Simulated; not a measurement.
## BiSe (Fm-3m): phonons and vibrational spectra

Wanted: vibrations and spectra of BiSe (Fm-3m); the cell is already relaxed. After the zone centre comes a 4×4×4 q mesh on a 12×12×12 k mesh.

Calculated with an electronic-structure code; DFT PBEsol, scalar-relativistic, plane waves, PAW; PAW set soft_1.

## Step 1: The starting structure

It takes space group Fm-3m (No. 225, cubic). Conventional cell: a = 6.061 Å, b = 6.061 Å, c = 6.061 Å, α = 90.00°, β = 90.00°, γ = 90.00°. Nearest to Bi lie 6 Se at 3.03 Å. Nearest to Se lie 6 Bi at 3.03 Å. Farther neighbours and most contacts between anions are not listed.

Structure file:

```cif
data_structure
_symmetry_space_group_name_H-M 'Fm-3m'
_symmetry_Int_Tables_number 225
_cell_length_a 6.0606
_cell_length_b 6.0606
_cell_length_c 6.0606
_cell_angle_alpha 90.000
_cell_angle_beta 90.000
_cell_angle_gamma 90.000
_cell_volume 222.61
loop_
_atom_site_label
_atom_site_type_symbol
_atom_site_symmetry_multiplicity
_atom_site_Wyckoff_symbol
_atom_site_fract_x
_atom_site_fract_y
_atom_site_fract_z
_atom_site_occupancy
Bi1 Bi 4 a 0.00000 0.00000 0.00000 1
Se1 Se 4 b 0.50000 0.00000 0.00000 1
```

## Step 2: Zone-centre response

The cell comes from relaxations at this level that are not shown. The zone centre comes first: it holds the modes that light can see, as far as symmetry allows. No field response is asked, since the mesh shows no gap.

Input file input.yaml:

```yaml
crystal:
  lattice:
    - [0.0, 3.0302887857, 3.0302887857]
    - [3.0302887857, 0.0, 3.0302887857]
    - [3.0302887857, 3.0302887857, 0.0]
  atoms:
    - { symbol: Bi, position: [0.0, 0.0, 0.0] }
    - { symbol: Se, position: [0.5, 0.5, 0.5] }
kpoints:
  mp_grid: { grid: [12, 12, 12] }
hamiltonian:
  xc: pbesol
  pseudopotentials: { kind: paw, paw: { folder: soft_1 }, xc_functional: pbe }
scf:
  occupations: { method: methfessel_paxton, width: 0.2 }
output:
  eigenvalues: true
phonons:
  method: dfpt
```

Command:

```sh
$ dft run input.yaml --threads 4 --pin off --max-ram 10240MiB --backend cpu --events-out ev --progress --plain --runs-dir out
```

Numbers of over 12 decimals in the logs are rounded to 6 here.

Log:

```text
Engine: dft, aarch64-unknown-linux-gnu
Pseudopotentials: kind: paw
Pseudopotential: Bi, paw, valence charge 15, recommended cutoff 420 eV (normal), soft_1/Bi.paw
Pseudopotential: Se, paw, valence charge 16, recommended cutoff 420 eV (normal), soft_1/Se.paw
Functional definition: PBEsol
  exchange = pbesol_x
  correlation = pbesol_c
Crystal: 2 atoms, lattice volume = 55.652 Å³
Basis set: ecut = 420 eV, 1067 PW (Γ), exchange–correlation on 60×60×60 points (8 copies of the dense FFT grid, shifted against one another)
Bands: 20, of which v1, the nominal top of the filled ones, is band 16 counted from 1 (15 counted from 0)
Symmetry: 48 space group operations
k-points: 163 of 1728 (irreducible under 8 space group operations, time reversal used)
Non-local potential: Bi, projectors of the file, l = 0: 2, l = 1: 2, l = 2: 2, l = 3: 1
Non-local potential: Se, projectors of the file, l = 0: 2, l = 1: 2, l = 2: 3, l = 3: 1
PAW form: soft (Blöchl's): semilocal exchange-correlation on the pseudo side does not see the compensation charge
PAW frozen core: Bi, regenerated for the run's functional, and the local potential with it (the file was generated under x = pbe(κ = 0.804, μ = 0.219515), c = pbe(β = 0.066725))
PAW frozen core: Se, regenerated for the run's functional, and the local potential with it (the file was generated under x = pbe(κ = 0.804, μ = 0.219515), c = pbe(β = 0.066725))
PAW one-centre angular grid: Bi, 590 points (default); XC on 64 Gauss nodes
PAW one-centre angular grid: Se, 590 points (default); XC on 64 Gauss nodes
Initial density: superposition of atomic densities (chi_scale 0.1, normalization cell, long waves kept (reshape's long-wave potential 0.00 eV rms))
Initial wavefunctions: pseudopotential atomic-orbital guess
Functional: x = pbesol(κ = 0.804, μ = 0.123457), c = pbesol(β = 0.046)
SCF iter   1: F=—  HF=-17669.204001 eV  |F-HF|=—  |Δ(HF+E_count)|=         —  Δρ=2.42e-2  dr2=4.57e-1  ethr=3.10e-3  ⟨swp⟩=5.6  Hψ=15169  notcnv=0
preconditioner: auto → Kerker (q_TF=auto, 2.475 Å⁻¹)  [metal: Δε(μ)=0.026 eV  Ē_g=10.418 eV  σ=0.200 eV  W_gap=0.11  n_scr=14 (ndim 8)  ℏωp=16.5 eV  f_vac=0.000  D(μ)=1.15/eV (n_scr^D=8)]
SCF iter   2: F=—  HF=-17669.082448 eV  |F-HF|=—  |Δ(HF+E_count)|=   1.22e-1  S|Δr|=    0.00e0  Δρ=1.28e-2  dr2=9.75e-2  ethr=1.48e-3  ⟨swp⟩=2.0  Hψ=5191  notcnv=0  defer=52
SCF iter   3: F=—  HF=-17669.048675 eV  |F-HF|=—  |Δ(HF+E_count)|=   3.38e-2  S|Δr|=    0.00e0  Δρ=3.54e-3  dr2=4.93e-3  ethr=3.14e-4  ⟨swp⟩=2.1  Hψ=6425  notcnv=0  defer=52
SCF iter   4: F=—  HF=-17669.047186 eV  |F-HF|=—  |Δ(HF+E_count)|=   1.49e-3  S|Δr|=    0.00e0  Δρ=1.21e-3  dr2=1.03e-3  ethr=1.59e-5  ⟨swp⟩=2.0  Hψ=5986  notcnv=0  defer=52
SCF iter   5: F=—  HF=-17669.047158 eV  |F-HF|=—  |Δ(HF+E_count)|=   2.82e-5  S|Δr|=    0.00e0  Δρ=3.60e-4  dr2=9.65e-5  ethr=3.33e-6  ⟨swp⟩=2.6  Hψ=5533  notcnv=0  defer=52
SCF iter   6: F=—  HF=-17669.047166 eV  |F-HF|=—  |Δ(HF+E_count)|=   8.15e-6  S|Δr|=    0.00e0  Δρ=1.19e-4  dr2=1.28e-5  ethr=3.11e-7  ⟨swp⟩=2.1  Hψ=5739  notcnv=0  defer=52
SCF iter   7: F=—  HF=-17669.047173 eV  |F-HF|=—  |Δ(HF+E_count)|=   7.04e-6  S|Δr|=    0.00e0  Δρ=3.04e-5  dr2=6.34e-7  ethr=4.13e-8  ⟨swp⟩=2.7  Hψ=5336  notcnv=0  defer=52
SCF iter   8: F=—  HF=-17669.047173 eV  |F-HF|=—  |Δ(HF+E_count)|=   9.04e-8  S|Δr|=    0.00e0  Δρ=3.93e-6  dr2=1.12e-8  ethr=2.04e-9  ⟨swp⟩=2.0  Hψ=4057  notcnv=0  defer=52
SCF iter   9: F=—  HF=-17669.047173 eV  |F-HF|=—  |Δ(HF+E_count)|=  1.09e-11  S|Δr|=    0.00e0  Δρ=5.81e-7  dr2=1.50e-10  ethr=3.62e-11  ⟨swp⟩=2.0  Hψ=5785  notcnv=0  defer=52
SCF iter  10: F=-17669.047173 eV  HF=-17669.047173 eV  |F-HF|=3.64e-12  |Δ(HF+E_count)|=  1.46e-10  S|Δr|=    0.00e0  Δρ=7.61e-8  dr2=2.42e-12  ethr=1.00e-12  ⟨swp⟩=7.7  Hψ=15933  notcnv=0
SCF 1 converged in 10 iterations: F = -17669.047173 eV  dr2 = 2.42e-12
  greatest PAW one-centre occupation: 1.000 electrons in one spin orbital (limit 2), on the Se atom at site 1 (counted from 0), in its partial waves of l = 2
DFPT response loops at Γ: preconditioner auto → Kerker (q_TF=auto, 2.475 Å⁻¹) (partly filled bands, converged f_vac=0.003); β = 1.00, the filter's whole step (`scf.mixing.beta` (0.50) is not read by the response loops under this deck's `scf.mixing.preconditioner`; to damp them name `kerker` or `kerker_dos`, under which they read `scf.mixing.beta`, and type it under 1.00, their step now; both keys bind the ground state too); Broyden in place of MSR1
SCF converged after 10 iterations
Stability not checked: this state was not tested for a lower state beside it, because cold or Methfessel-Paxton smearing, or corrected tetrahedra, fill the levels in a way that the test cannot read (fill_not_monotonic; see scf.lower_state_search)
Free energy (F): -17669.047173 eV
Harris-Foulkes:  -17669.047173 eV  (|F-HF|=3.64e-12)
Internal energy: -17669.048600 eV  (E = F + TS)
E sigma→0 (E₀):  -17669.047530 eV
Entropy (-TS):   0.001427 eV (0.713 meV/atom)
Fermi energy:    10.389057 eV
--- Per-component energies (eV) ---
  E_band       = -467.083134
  E_kinetic    = 362.934736
  E_local      = -3857.159230  (includes V_loc(G=0)·N_el)
  E_nonlocal   = 58.510141
  E_hartree    = 1836.834922
  E_xc         = -235.385093
  E_vxc        = -221.640835  (∫ρ·V_xc dr)
  E_paw        = -12594.618940  (= ΣΔE_a)
  E_vpaw       = -483.397628  (= ΣTr[D̂ρ^β])
  E_aug_tail   = -0.000101  (compensation charges beyond the density's cutoff)
  E_ewald      = -3241.263282
  E_core_change = 1.098246  (= ΣΔE_core)
  E_smearing   = 0.001427  (= −TS)
  E_closure    = -0.000000  (closes the sum)
  Σ components = -17669.047173   (vs F -17669.047173, Δ=0.00e0)
--- Band table (eV; the first three rows and the last of 163) ---
  k-point 0: bands = [... 12 lower, 7.3056, 7.3056, 7.3056, 13.0267, 13.0267, 13.0267, 15.6152, 15.6152]
  k-point 1: bands = [... 12 lower, 7.3251, 7.3251, 7.3886, 12.5721, 12.7300, 12.7300, 15.4751, 15.7667]
  k-point 2: bands = [... 12 lower, 7.3853, 7.3853, 7.5980, 11.6770, 12.0656, 12.0656, 15.3828, 16.1858]
  k-point 162: bands = [... 12 lower, 4.7424, 4.7424, 8.3262, 10.2556, 14.0367, 14.0367, 16.4399, 16.4399]
--- Phonons (Γ-DFPT): 2 representative perturbations + reference, on 163 of 1728 k-points (Σ response iterations 6) ---
  k mesh reduced under 8 symmetry operations, with k and −k counted as one. Each operation leaves every solved perturbation unchanged. A smaller set is not used because it would not reduce the number of displacements times k-points to solve
  ASR residual: 5.409e-5 → 0.000e0 eV/Å²; symmetrization residual: 1.026e-5 eV/Å²
  ASR residual per site (eV/Å²): 4.03e-5 5.41e-5
  Γ frequencies (cm⁻¹): 0.00 0.00 0.00 107.48 107.48 107.48
  non-analytic LO–TO correction: not included (Born effective charges unavailable; polar crystals: no LO–TO splitting at Γ)
```

It took 11 s on 4 threads of Arm Neoverse V2, shared host; peak memory 0.79 GiB.

Numbers from this step:

```
volume per atom                                         : 27.83 Å³
gap on the k-mesh                                       : 0 eV
sum-rule residual before enforcement                    : 5.41e-5 eV/Å²
point group                                             : m-3m
highest optical mode at the zone centre (no LO-TO term) : 107.5 cm⁻¹
lowest optical zone-centre mode                         : 107.5 cm⁻¹
```

Patterns of degenerate modes are one choice out of their space. The modes at Γ (shares of kinetic energy by element, %):

```
mode  frequency (cm⁻¹)  symmetry  Bi %  Se %
   1               0.0  acoustic    73    27
   2               0.0  acoustic    73    27
   3               0.0  acoustic    73    27
   4             107.5       T1u    27    73
   5             107.5       T1u    27    73
   6             107.5       T1u    27    73
```

Displacements in mode 4 (107.5 cm⁻¹), the largest set to 1:
```
Bi1  0.00  0.00 -0.38
Se2  0.00  0.00  1.00
```

Before it was imposed, the acoustic sum rule was missed by 5.4e-5 eV/Å². Small misses are needed for a sound result but don't prove that mesh and cutoff are converged. The lowest optical mode is real, 107 cm⁻¹.

(Continued in part 2 of 2.)

[Logs are printed without paths, hosts, clocks, repeated set-up lines and the standing remarks that a program may print on its own settings, such as how far it seeks lower states.]

[Hosts, paths, dates, database ids (printed as entryN), source tags and the programs' standing remarks are cut or masked in the printed files.]
